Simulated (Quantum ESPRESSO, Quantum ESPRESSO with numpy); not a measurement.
# AlAs under biaxial strain, [001] free, part 3 of 4

How do the gap, the valleys and the masses of AlAs change in a film strained to its substrate, grown along [001]? The cell was relaxed beforehand at this level; its volume lies 3.6 % over that of the starting entry.

Quantum ESPRESSO 7.5; DFT PBE, spin-orbit coupling, plane waves, PseudoDojo fully relativistic norm-conserving pseudopotentials, table fr-pbe-0.4-standard.

So far, gap (eV): step 4 (band edges, strain +0 %) 1.40; step 8 (strain 0.005) 1.36; step 10 (strain -0.01) 1.32; step 12 (strain 0.01) 1.32; step 14 (strain -0.02) 1.23.

### Step 16. Band edges, strain +2 %

The input, bands.in:

```
&CONTROL
  verbosity = 'high'
  calculation = 'bands'
  prefix      = 'x'
  outdir      = './tmp'
  pseudo_dir  = './pseudo'
/
&SYSTEM
  nbnd = 34
  ibrav       = 0
  nat         = 2
  ntyp        = 2
  ecutwfc     = 84.0
  occupations = 'smearing'
  smearing    = 'gaussian'
  degauss     = 0.001
  noncolin    = .true.
  lspinorb    = .true.
/
&ELECTRONS
  diago_full_acc = .true.
  diago_thr_init = 1.0d-9
  conv_thr         = 1.0d-10
  mixing_beta      = 0.7
  electron_maxstep = 100
/
ATOMIC_SPECIES
 Al     26.9815  Al.upf
 As     74.9216  As.upf
CELL_PARAMETERS angstrom
     0.000000000    2.921459205    2.810766283
     2.921459205    0.000000000    2.810766283
     2.921459205    2.921459205    0.000000000
ATOMIC_POSITIONS crystal
 Al     0.000000000   0.000000000   0.000000000
 As     0.750000000   0.750000000   0.750000000
K_POINTS crystal
 212
   0.000000000  0.500000000  0.500000000 1
   0.000000000  0.518598587  0.518598587 1
   0.018598587  0.500000000  0.518598587 1
   0.017893894  0.517893894  0.500000000 1
   0.013151187  0.513151187  0.526302374 1
  -0.013151187  0.513151187  0.500000000 1
   0.012652894  0.525804081  0.513151187 1
  -0.012652894  0.500498293  0.513151187 1
      [... 204 more points cut here ...]
```

Run with:

```console
OMP_NUM_THREADS=1 mpirun -n 4 pw.x -nk 4 -in bands.in > bands.out
```

The log of the run:

```text
[banner, memory and clock lines left out]
Program PWSCF v.7.5

     Atomic positions and unit cell read from directory:
     ./tmp/x.save/

     Message from routine setup:
     using ibrav=0 with symmetry is DISCOURAGED, use correct ibrav instead

     G-vector sticks info

     bravais-lattice index     =            0
     lattice parameter (alat)  =       7.6610  a.u.
     unit-cell volume          =     323.7807 (a.u.)^3
     number of atoms/cell      =            2
     number of atomic types    =            2
     number of electrons       =        18.00
[...]
k = 0.7196-0.0000 0.0000 (  4204 PWs)   bands (ev):

[...]
18.5969  18.6068

          k = 0.6938 0.0258-0.0000 (  4212 PWs)   bands (ev):

[...]
18.6669  18.6851

          k = 0.6938 0.0000 0.0258 (  4204 PWs)   bands (ev):

[...]
18.4453  18.4456

     [... levels at further points cut ...]
          k = 0.0112-0.0112-0.0112 (  4195 PWs)   bands (ev):

[...]
6.0579   6.0624   7.5367   7.5367  10.0553  10.0586  10.1239  10.1264
    10.1440  10.1442  14.4824  14.4833  14.5064  14.5064  15.1176  15.1188
    16.8622  16.8639

     XML data file, pseudopotentials, collected wavefunctions
```

Run time: 3.5 min. Hardware: 4 MPI ranks of Intel Xeon at 2.80GHz (Skylake/Cascade Lake), shared host; peak memory 0.12 GiB.

Principal masses from central differences at 0.008 and 0.03 1/Å; none where several bands meet, where no mass tensor could be fitted or where the gap at the point is too small for a parabola; 0.04 and 0.08 1/Å away from Γ, extrapolated to zero step, since the plane-wave count jumps with k. Band extrema:

```csv
band,point,k1,k2,k3,valleys in the zone,degeneracy,E - E_VBM (eV),direct gap there (eV),m1 (m_e),m2 (m_e),m3 (m_e),DOS mass of one valley (m_e),conductivity mass (m_e),non-parabolicity (1/eV)
conduction,"(0,0.5,0.5)",0,0.5,0.5,2,2,1.416,3.491,0.235,0.242,0.899,0.372,0.316,-
conduction,"(0.5,0.5,0)",0.5,0.5,0,1,2,1.242,3.566,0.261,0.261,1.04,0.414,0.347,-
conduction,Γ,0,0,0,1,2,1.426,1.426,0.0922,0.0956,0.0956,0.0944,0.0944,0.74
valence,Γ,0,0,0,1,2,0,1.426,0.105,0.349,0.349,0.234,0.197,6.4
```

The gap is 1.242 eV, -155 meV against the first member of the series.

### Step 17. Cell, strain -3 %

The cell differs from the one that the last finished run ended in (c 4.132 → 3.929 Å, α 59.4 → 61.0°, β 59.4 → 61.0°, γ 61.3 → 58.1°; other edges change by under 0.2 %).

The input, scf.in:

```
&CONTROL
  calculation = 'scf'
  prefix      = 'x'
  outdir      = './tmp'
  pseudo_dir  = './pseudo'
  tprnfor     = .true.
  tstress     = .true.
/
&SYSTEM
  ibrav       = 0
  nat         = 2
  ntyp        = 2
  ecutwfc     = 84.0
  occupations = 'smearing'
  smearing    = 'gaussian'
  degauss     = 0.001
  noncolin    = .true.
  lspinorb    = .true.
/
&ELECTRONS
  conv_thr         = 1.0d-10
  mixing_beta      = 0.7
  electron_maxstep = 100
/
ATOMIC_SPECIES
 Al     26.9815  Al.upf
 As     74.9216  As.upf
CELL_PARAMETERS angstrom
     0.000000000    2.778250420    2.942985011
     2.778250420    0.000000000    2.942985011
     2.778250420    2.778250420    0.000000000
ATOMIC_POSITIONS crystal
 Al     0.000000000   0.000000000   0.000000000
 As     0.750000000   0.750000000   0.750000000
K_POINTS automatic
 6 6 6 0 0 0
```

Run with:

```console
OMP_NUM_THREADS=1 mpirun -n 4 pw.x -nk 4 -in scf.in > scf.out
```

The log of the run:

```text
[banner, memory and clock lines left out]
Program PWSCF v.7.5

     Message from routine setup:
     using ibrav=0 with symmetry is DISCOURAGED, use correct ibrav instead

     G-vector sticks info

     bravais-lattice index     =            0
     lattice parameter (alat)  =       7.6481  a.u.
     unit-cell volume          =     306.5896 (a.u.)^3
     number of atoms/cell      =            2
     number of atomic types    =            2
[...]
Total force =     0.000000     Total SCF correction =     0.000000

     Computing stress (Cartesian axis) and pressure

          total   stress  (Ry/bohr**3)                   (kbar)     P=       23.86
   0.00024306  -0.00000000   0.00000000           35.76       -0.00        0.00
  -0.00000000   0.00024306  -0.00000000           -0.00       35.76       -0.00
   0.00000000   0.00000000   0.00000049            0.00        0.00        0.07

     XML data file, charge density, pseudopotentials, collected wavefunctions
[key lines of the parts left out:]
!    total energy              =    -216.78694216 Ry
the Fermi energy is     7.2465 ev
convergence has been achieved in   8 iterations
```

Run time: 36 s. Hardware: 4 MPI ranks; peak memory 0.17 GiB; 2.4 min of CPU time.

With a free strain of +2.75 %, built into this cell, the stress on the free axis is gone.

### Step 18. Cell, strain +3 %

The cell differs from the one that the last finished run ended in (c 3.929 → 4.172 Å, α 61.0 → 59.0°, β 61.0 → 59.0°, γ 58.1 → 61.9°; other edges change by under 0.2 %).

scf.in: that of step 17 with these lines changed.

```diff
@@ -28,5 +28,5 @@
 CELL_PARAMETERS angstrom
-     0.000000000    2.778250420    2.942985011
-     2.778250420    0.000000000    2.942985011
-     2.778250420    2.778250420    0.000000000
+     0.000000000    2.950100962    2.781937648
+     2.950100962    0.000000000    2.781937648
+     2.950100962    2.950100962    0.000000000
 ATOMIC_POSITIONS crystal
```

The log of the run:

```text
[banner, memory and clock lines left out]
Program PWSCF v.7.5

     Message from routine setup:
     using ibrav=0 with symmetry is DISCOURAGED, use correct ibrav instead

     G-vector sticks info

     bravais-lattice index     =            0
     lattice parameter (alat)  =       7.6627  a.u.
     unit-cell volume          =     326.7742 (a.u.)^3
     number of atoms/cell      =            2
     number of atomic types    =            2
[...]
Total force =     0.000000     Total SCF correction =     0.000000

     Computing stress (Cartesian axis) and pressure

          total   stress  (Ry/bohr**3)                   (kbar)     P=      -19.46
  -0.00019838  -0.00000000   0.00000000          -29.18       -0.00        0.00
  -0.00000000  -0.00019838   0.00000000           -0.00      -29.18        0.00
   0.00000000   0.00000000  -0.00000003            0.00        0.00       -0.00

     XML data file, charge density, pseudopotentials, collected wavefunctions
[key lines of the parts left out:]
!    total energy              =    -216.78725345 Ry
the Fermi energy is     6.1531 ev
convergence has been achieved in   9 iterations
```

Wall time 51 s (4 MPI ranks); peak memory 0.18 GiB.

With a free strain of -2.87 %, built into this cell, the stress on the free axis is gone.

### Step 19. The series

This step: DFT PBE, spin-orbit coupling, plane waves, PseudoDojo fully relativistic norm-conserving pseudopotentials, table fr-pbe-0.4-standard (Quantum ESPRESSO with numpy post-processing).

In-plane strain imposed, axis 001 free; members that ran out of time are missing; members whose band-edge run was cut off are left out. Series, by row:

```csv
imposed strain,strain of the first free axis,strain of the second free axis,pressure (GPa),volume (Å³/atom),gap (eV),VBM,CBM,electron conductivity mass (m_e),hole conductivity mass (m_e),next valence level below the top (eV),next conduction valley above the bottom (eV)
-0.02,0.01865,-,1.54,22.99,1.232,Γ,"(0,0.5,0.5)",0.325,0.218,0.1017,0.1904
-0.01,0.00953,-,0.75,23.25,1.317,Γ,"(0,0.5,0.5)",0.323,-,0.0582,0.094
-0.005,0.00491,-,0.37,23.38,1.357,Γ,"(0,0.5,0.5)",0.322,-,0.031,0.0472
0,1.70e-4,-,0.01,23.5,1.398,Γ,"(0,0.5,0.5)",0.321,0.656,-,0.2732
0.005,-0.00447,-,-0.34,23.63,1.361,Γ,"(0.5,0.5,0)",0.327,-,0.0317,0.0441
0.01,-0.00922,-,-0.68,23.75,1.322,Γ,"(0.5,0.5,0)",0.333,-,0.0657,0.0883
0.02,-0.01865,-,-1.35,23.99,1.242,Γ,"(0.5,0.5,0)",0.347,0.197,0.1349,0.1734
```

### Step 20. Band edges, strain -3 %

A run of this session that gave no result, listed at the end.

This step: DFT PBE, spin-orbit coupling, plane waves, PseudoDojo fully relativistic norm-conserving pseudopotentials, table fr-pbe-0.4-standard (Quantum ESPRESSO 7.5).

The input, bands.in:

```
&CONTROL
  verbosity = 'high'
  calculation = 'bands'
  prefix      = 'x'
  outdir      = './tmp'
  pseudo_dir  = './pseudo'
/
&SYSTEM
  nbnd = 34
  ibrav       = 0
  nat         = 2
  ntyp        = 2
  ecutwfc     = 84.0
  occupations = 'smearing'
  smearing    = 'gaussian'
  degauss     = 0.001
  noncolin    = .true.
  lspinorb    = .true.
/
&ELECTRONS
  diago_full_acc = .true.
  diago_thr_init = 1.0d-9
  conv_thr         = 1.0d-10
  mixing_beta      = 0.7
  electron_maxstep = 100
/
ATOMIC_SPECIES
 Al     26.9815  Al.upf
 As     74.9216  As.upf
CELL_PARAMETERS angstrom
     0.000000000    2.778250420    2.942985011
     2.778250420    0.000000000    2.942985011
     2.778250420    2.778250420    0.000000000
ATOMIC_POSITIONS crystal
 Al     0.000000000   0.000000000   0.000000000
 As     0.750000000   0.750000000   0.750000000
K_POINTS crystal
 265
   0.000000000  0.500000000  0.500000000 1
   0.000000000  0.517686892  0.517686892 1
   0.017686892  0.500000000  0.517686892 1
   0.018735624  0.518735624  0.500000000 1
   0.012506521  0.512506521  0.525013042 1
  -0.012506521  0.512506521  0.500000000 1
   0.013248087  0.525754608  0.512506521 1
  -0.013248087  0.499258434  0.512506521 1
      [... 257 more points cut here ...]
```

Run with:

```console
OMP_NUM_THREADS=1 mpirun -n 4 pw.x -nk 4 -in bands.in > bands.out
```

The log of the run:

```text
[banner, memory and clock lines left out]
Program PWSCF v.7.5

     Atomic positions and unit cell read from directory:
     ./tmp/x.save/

     Message from routine setup:
     using ibrav=0 with symmetry is DISCOURAGED, use correct ibrav instead

     G-vector sticks info

     bravais-lattice index     =            0
     lattice parameter (alat)  =       7.6481  a.u.
     unit-cell volume          =     306.5896 (a.u.)^3
     number of atoms/cell      =            2
     number of atomic types    =            2
     number of electrons       =        18.00
     number of Kohn-Sham states=           34
     kinetic-energy cutoff     =      84.0000  Ry
     charge density cutoff     =     336.0000  Ry
     Exchange-correlation= PBE
                           (   1   4   3   4   0   0   0)
     Non magnetic calculation with spin-orbit

     celldm(1)=   7.648102  celldm(2)=   0.000000  celldm(3)=   0.000000
     celldm(4)=   0.000000  celldm(5)=   0.000000  celldm(6)=   0.000000

     crystal axes: (cart. coord. in units of alat)
               a(1) = (   0.000000   0.686462   0.727166 )
               a(2) = (   0.686462   0.000000   0.727166 )
               a(3) = (   0.686462   0.686462   0.000000 )

     reciprocal axes: (cart. coord. in units 2 pi/alat)
               b(1) = ( -0.728372  0.728372  0.687601 )
               b(2) = (  0.728372 -0.728372  0.687601 )
               b(3) = (  0.728372  0.728372 -0.687601 )

     PseudoPot. # 1 for Al read from file:
     ./pseudo/Al.upf
     Pseudo is Norm-conserving + core correction, Zval =  3.0
     Using radial grid of 1876 points, 10 beta functions with:
                l(1) =   0
                l(2) =   0
                l(3) =   1
[...]
PseudoPot. # 2 for As read from file:
     ./pseudo/As.upf
     Pseudo is Norm-conserving + core correction, Zval = 15.0
     Using radial grid of 1358 points, 10 beta functions with:
[...]
l(9) =   2
               l(10) =   2

     atomic species   valence    mass     pseudopotential
     Al                3.00    26.98150     Al( 1.00)
     As               15.00    74.92160     As( 1.00)

      8 Sym. Ops. (no inversion) found

   Cartesian axes

     site n.     atom                  positions (alat units)
         1        Al     tau(   1) = (   0.0000000   0.0000000   0.0000000  )
         2        As     tau(   2) = (   1.0296933   1.0296933   1.0907483  )

   Crystallographic axes

     site n.     atom                  positions (cryst. coord.)
         1        Al     tau(   1) = (  0.0000000  0.0000000  0.0000000  )
         2        As     tau(   2) = (  0.7500000  0.7500000  0.7500000  )

     number of k points=   265  Gaussian smearing, width (Ry)=  0.0010
                       cart. coord. in units 2pi/alat
        k(    1) = (   0.7283723   0.0000000   0.0000000), wk =   0.0037736
        k(    2) = (   0.7541375  -0.0000000   0.0000000), wk =   0.0037736
        k(    3) = (   0.7283723   0.0257653   0.0000000), wk =   0.0037736
[...]
[...]

                       cryst. coord.
[...]
k(    5) = (   0.0125065   0.5125065   0.5250130), wk =   0.0037736
        k(    6) = (  -0.0125065   0.5125065   0.5000000), wk =   0.0037736
        [...]

     Dense  grid:    31925 G-vectors     FFT dimensions: (  45,  45,  45)

     Dynamical RAM for                 wfc:       4.14 MB

     Dynamical RAM for     wfc (w. buffer):       4.14 MB

     Dynamical RAM for           str. fact:       0.97 MB

     Dynamical RAM for           local pot:       0.00 MB

     Dynamical RAM for          nlocal pot:       4.14 MB

     Dynamical RAM for                qrad:       7.71 MB

     Dynamical RAM for          rho,v,vnew:      14.19 MB

     Dynamical RAM for           G-vectors:       2.07 MB

     Dynamical RAM for          h,s,v(r/c):       0.21 MB

     Dynamical RAM for          <psi|beta>:       0.07 MB

     Dynamical RAM for                 psi:       8.27 MB

     Dynamical RAM for                hpsi:       8.27 MB

     Dynamical RAM for      wfcinit/wfcrot:       6.23 MB

     The potential is recalculated from file :
     ./tmp/x.save/charge-density

     Starting wfcs are   26 randomized atomic wfcs +    8 random wfcs

     Band Structure Calculation
     Davidson diagonalization with overlap

     Computing kpt #:     1  of    67 on this pool

     Computing kpt #:     2  of    67 on this pool

     Computing kpt #:     3  of    67 on this pool

[...]
Computing kpt #:    63  of    67 on this pool

     Computing kpt #:    64  of    67 on this pool
```

Run time: 7.3 min. Hardware: 4 MPI ranks; peak memory 0.12 GiB.

The run was cut off at its time limit.

### Step 21. Band edges, strain +3 %

A run of this session that gave no result, listed at the end.

The input, bands.in:

```
&CONTROL
  verbosity = 'high'
  calculation = 'bands'
  prefix      = 'x'
  outdir      = './tmp'
  pseudo_dir  = './pseudo'
/
&SYSTEM
  nbnd = 34
  ibrav       = 0
  nat         = 2
  ntyp        = 2
  ecutwfc     = 84.0
  occupations = 'smearing'
  smearing    = 'gaussian'
  degauss     = 0.001
  noncolin    = .true.
  lspinorb    = .true.
/
&ELECTRONS
  diago_full_acc = .true.
  diago_thr_init = 1.0d-9
  conv_thr         = 1.0d-10
  mixing_beta      = 0.7
  electron_maxstep = 100
/
ATOMIC_SPECIES
 Al     26.9815  Al.upf
 As     74.9216  As.upf
CELL_PARAMETERS angstrom
     0.000000000    2.950100962    2.781937648
     2.950100962    0.000000000    2.781937648
     2.950100962    2.950100962    0.000000000
ATOMIC_POSITIONS crystal
 Al     0.000000000   0.000000000   0.000000000
 As     0.750000000   0.750000000   0.750000000
K_POINTS crystal
 212
   0.000000000  0.500000000  0.500000000 1
   0.000000000  0.518780926  0.518780926 1
   0.018780926  0.500000000  0.518780926 1
   0.017710365  0.517710365  0.500000000 1
   0.013280120  0.513280120  0.526560240 1
  -0.013280120  0.513280120  0.500000000 1
   0.012523119  0.525803239  0.513280120 1
  -0.012523119  0.500757001  0.513280120 1
      [... 204 more points cut here ...]
```

The log of the run:

```text
[banner, memory and clock lines left out]
Program PWSCF v.7.5

     Atomic positions and unit cell read from directory:
     ./tmp/x.save/

     Message from routine setup:
     using ibrav=0 with symmetry is DISCOURAGED, use correct ibrav instead

     G-vector sticks info

     bravais-lattice index     =            0
     lattice parameter (alat)  =       7.6627  a.u.
     unit-cell volume          =     326.7742 (a.u.)^3
     number of atoms/cell      =            2
     number of atomic types    =            2
     number of electrons       =        18.00
     number of Kohn-Sham states=           34
     kinetic-energy cutoff     =      84.0000  Ry
     charge density cutoff     =     336.0000  Ry
     Exchange-correlation= PBE
                           (   1   4   3   4   0   0   0)
     Non magnetic calculation with spin-orbit

     celldm(1)=   7.662664  celldm(2)=   0.000000  celldm(3)=   0.000000
     celldm(4)=   0.000000  celldm(5)=   0.000000  celldm(6)=   0.000000

     crystal axes: (cart. coord. in units of alat)
               a(1) = (   0.000000   0.727538   0.686067 )
               a(2) = (   0.727538   0.000000   0.686067 )
               a(3) = (   0.727538   0.727538   0.000000 )

     reciprocal axes: (cart. coord. in units 2 pi/alat)
               b(1) = ( -0.687249  0.687249  0.728792 )
               b(2) = (  0.687249 -0.687249  0.728792 )
               b(3) = (  0.687249  0.687249 -0.728792 )

     PseudoPot. # 1 for Al read from file:
     ./pseudo/Al.upf
     Pseudo is Norm-conserving + core correction, Zval =  3.0
     Using radial grid of 1876 points, 10 beta functions with:
                l(1) =   0
                l(2) =   0
                l(3) =   1
[...]
PseudoPot. # 2 for As read from file:
     ./pseudo/As.upf
     Pseudo is Norm-conserving + core correction, Zval = 15.0
     Using radial grid of 1358 points, 10 beta functions with:
[...]
l(9) =   2
               l(10) =   2

     atomic species   valence    mass     pseudopotential
     Al                3.00    26.98150     Al( 1.00)
     As               15.00    74.92160     As( 1.00)

      8 Sym. Ops. (no inversion) found

   Cartesian axes

     site n.     atom                  positions (alat units)
         1        Al     tau(   1) = (   0.0000000   0.0000000   0.0000000  )
         2        As     tau(   2) = (   1.0913077   1.0913077   1.0291004  )

   Crystallographic axes

     site n.     atom                  positions (cryst. coord.)
         1        Al     tau(   1) = (  0.0000000  0.0000000  0.0000000  )
         2        As     tau(   2) = (  0.7500000  0.7500000  0.7500000  )

     number of k points=   212  Gaussian smearing, width (Ry)=  0.0010
                       cart. coord. in units 2pi/alat
        k(    1) = (   0.6872489   0.0000000   0.0000000), wk =   0.0047170
        k(    2) = (   0.7130632   0.0000000   0.0000000), wk =   0.0047170
        k(    3) = (   0.6872489   0.0258143  -0.0000000), wk =   0.0047170
[...]
[...]

                       cryst. coord.
[...]
k(    5) = (   0.0132801   0.5132801   0.5265602), wk =   0.0047170
        k(    6) = (  -0.0132801   0.5132801   0.5000000), wk =   0.0047170
        [...]

     Dense  grid:    34051 G-vectors     FFT dimensions: (  45,  45,  45)

     Dynamical RAM for                 wfc:       4.41 MB

     Dynamical RAM for     wfc (w. buffer):       4.41 MB

     Dynamical RAM for           str. fact:       1.04 MB

     Dynamical RAM for           local pot:       0.00 MB

     Dynamical RAM for          nlocal pot:       4.41 MB

     Dynamical RAM for                qrad:       7.71 MB

     Dynamical RAM for          rho,v,vnew:      14.58 MB

     Dynamical RAM for           G-vectors:       2.21 MB

     Dynamical RAM for          h,s,v(r/c):       0.21 MB

     Dynamical RAM for          <psi|beta>:       0.07 MB

     Dynamical RAM for                 psi:       8.82 MB

     Dynamical RAM for                hpsi:       8.82 MB

     Dynamical RAM for      wfcinit/wfcrot:       6.64 MB

     The potential is recalculated from file :
     ./tmp/x.save/charge-density

     Starting wfcs are   26 randomized atomic wfcs +    8 random wfcs

     Band Structure Calculation
     Davidson diagonalization with overlap

     Computing kpt #:     1  of    53 on this pool

     Computing kpt #:     2  of    53 on this pool

     Computing kpt #:     3  of    53 on this pool

[...]
Computing kpt #:    29  of    53 on this pool

     Computing kpt #:    30  of    53 on this pool
```

The job ended after 1.9 min (4 MPI ranks; peak memory 0.12 GiB).

The run was cut off at its time limit.

(Continued in part 4 of 4.)

[Launcher and loader lines and one remark on files are left out of these logs.]

[Logs are printed without paths, hosts, clocks, repeated set-up lines and the standing remarks that a program may print on its own settings, such as how far it seeks lower states.]

[Hosts, paths, dates, database ids (printed as entryN), source tags and the programs' standing remarks are cut or masked in the printed files.]
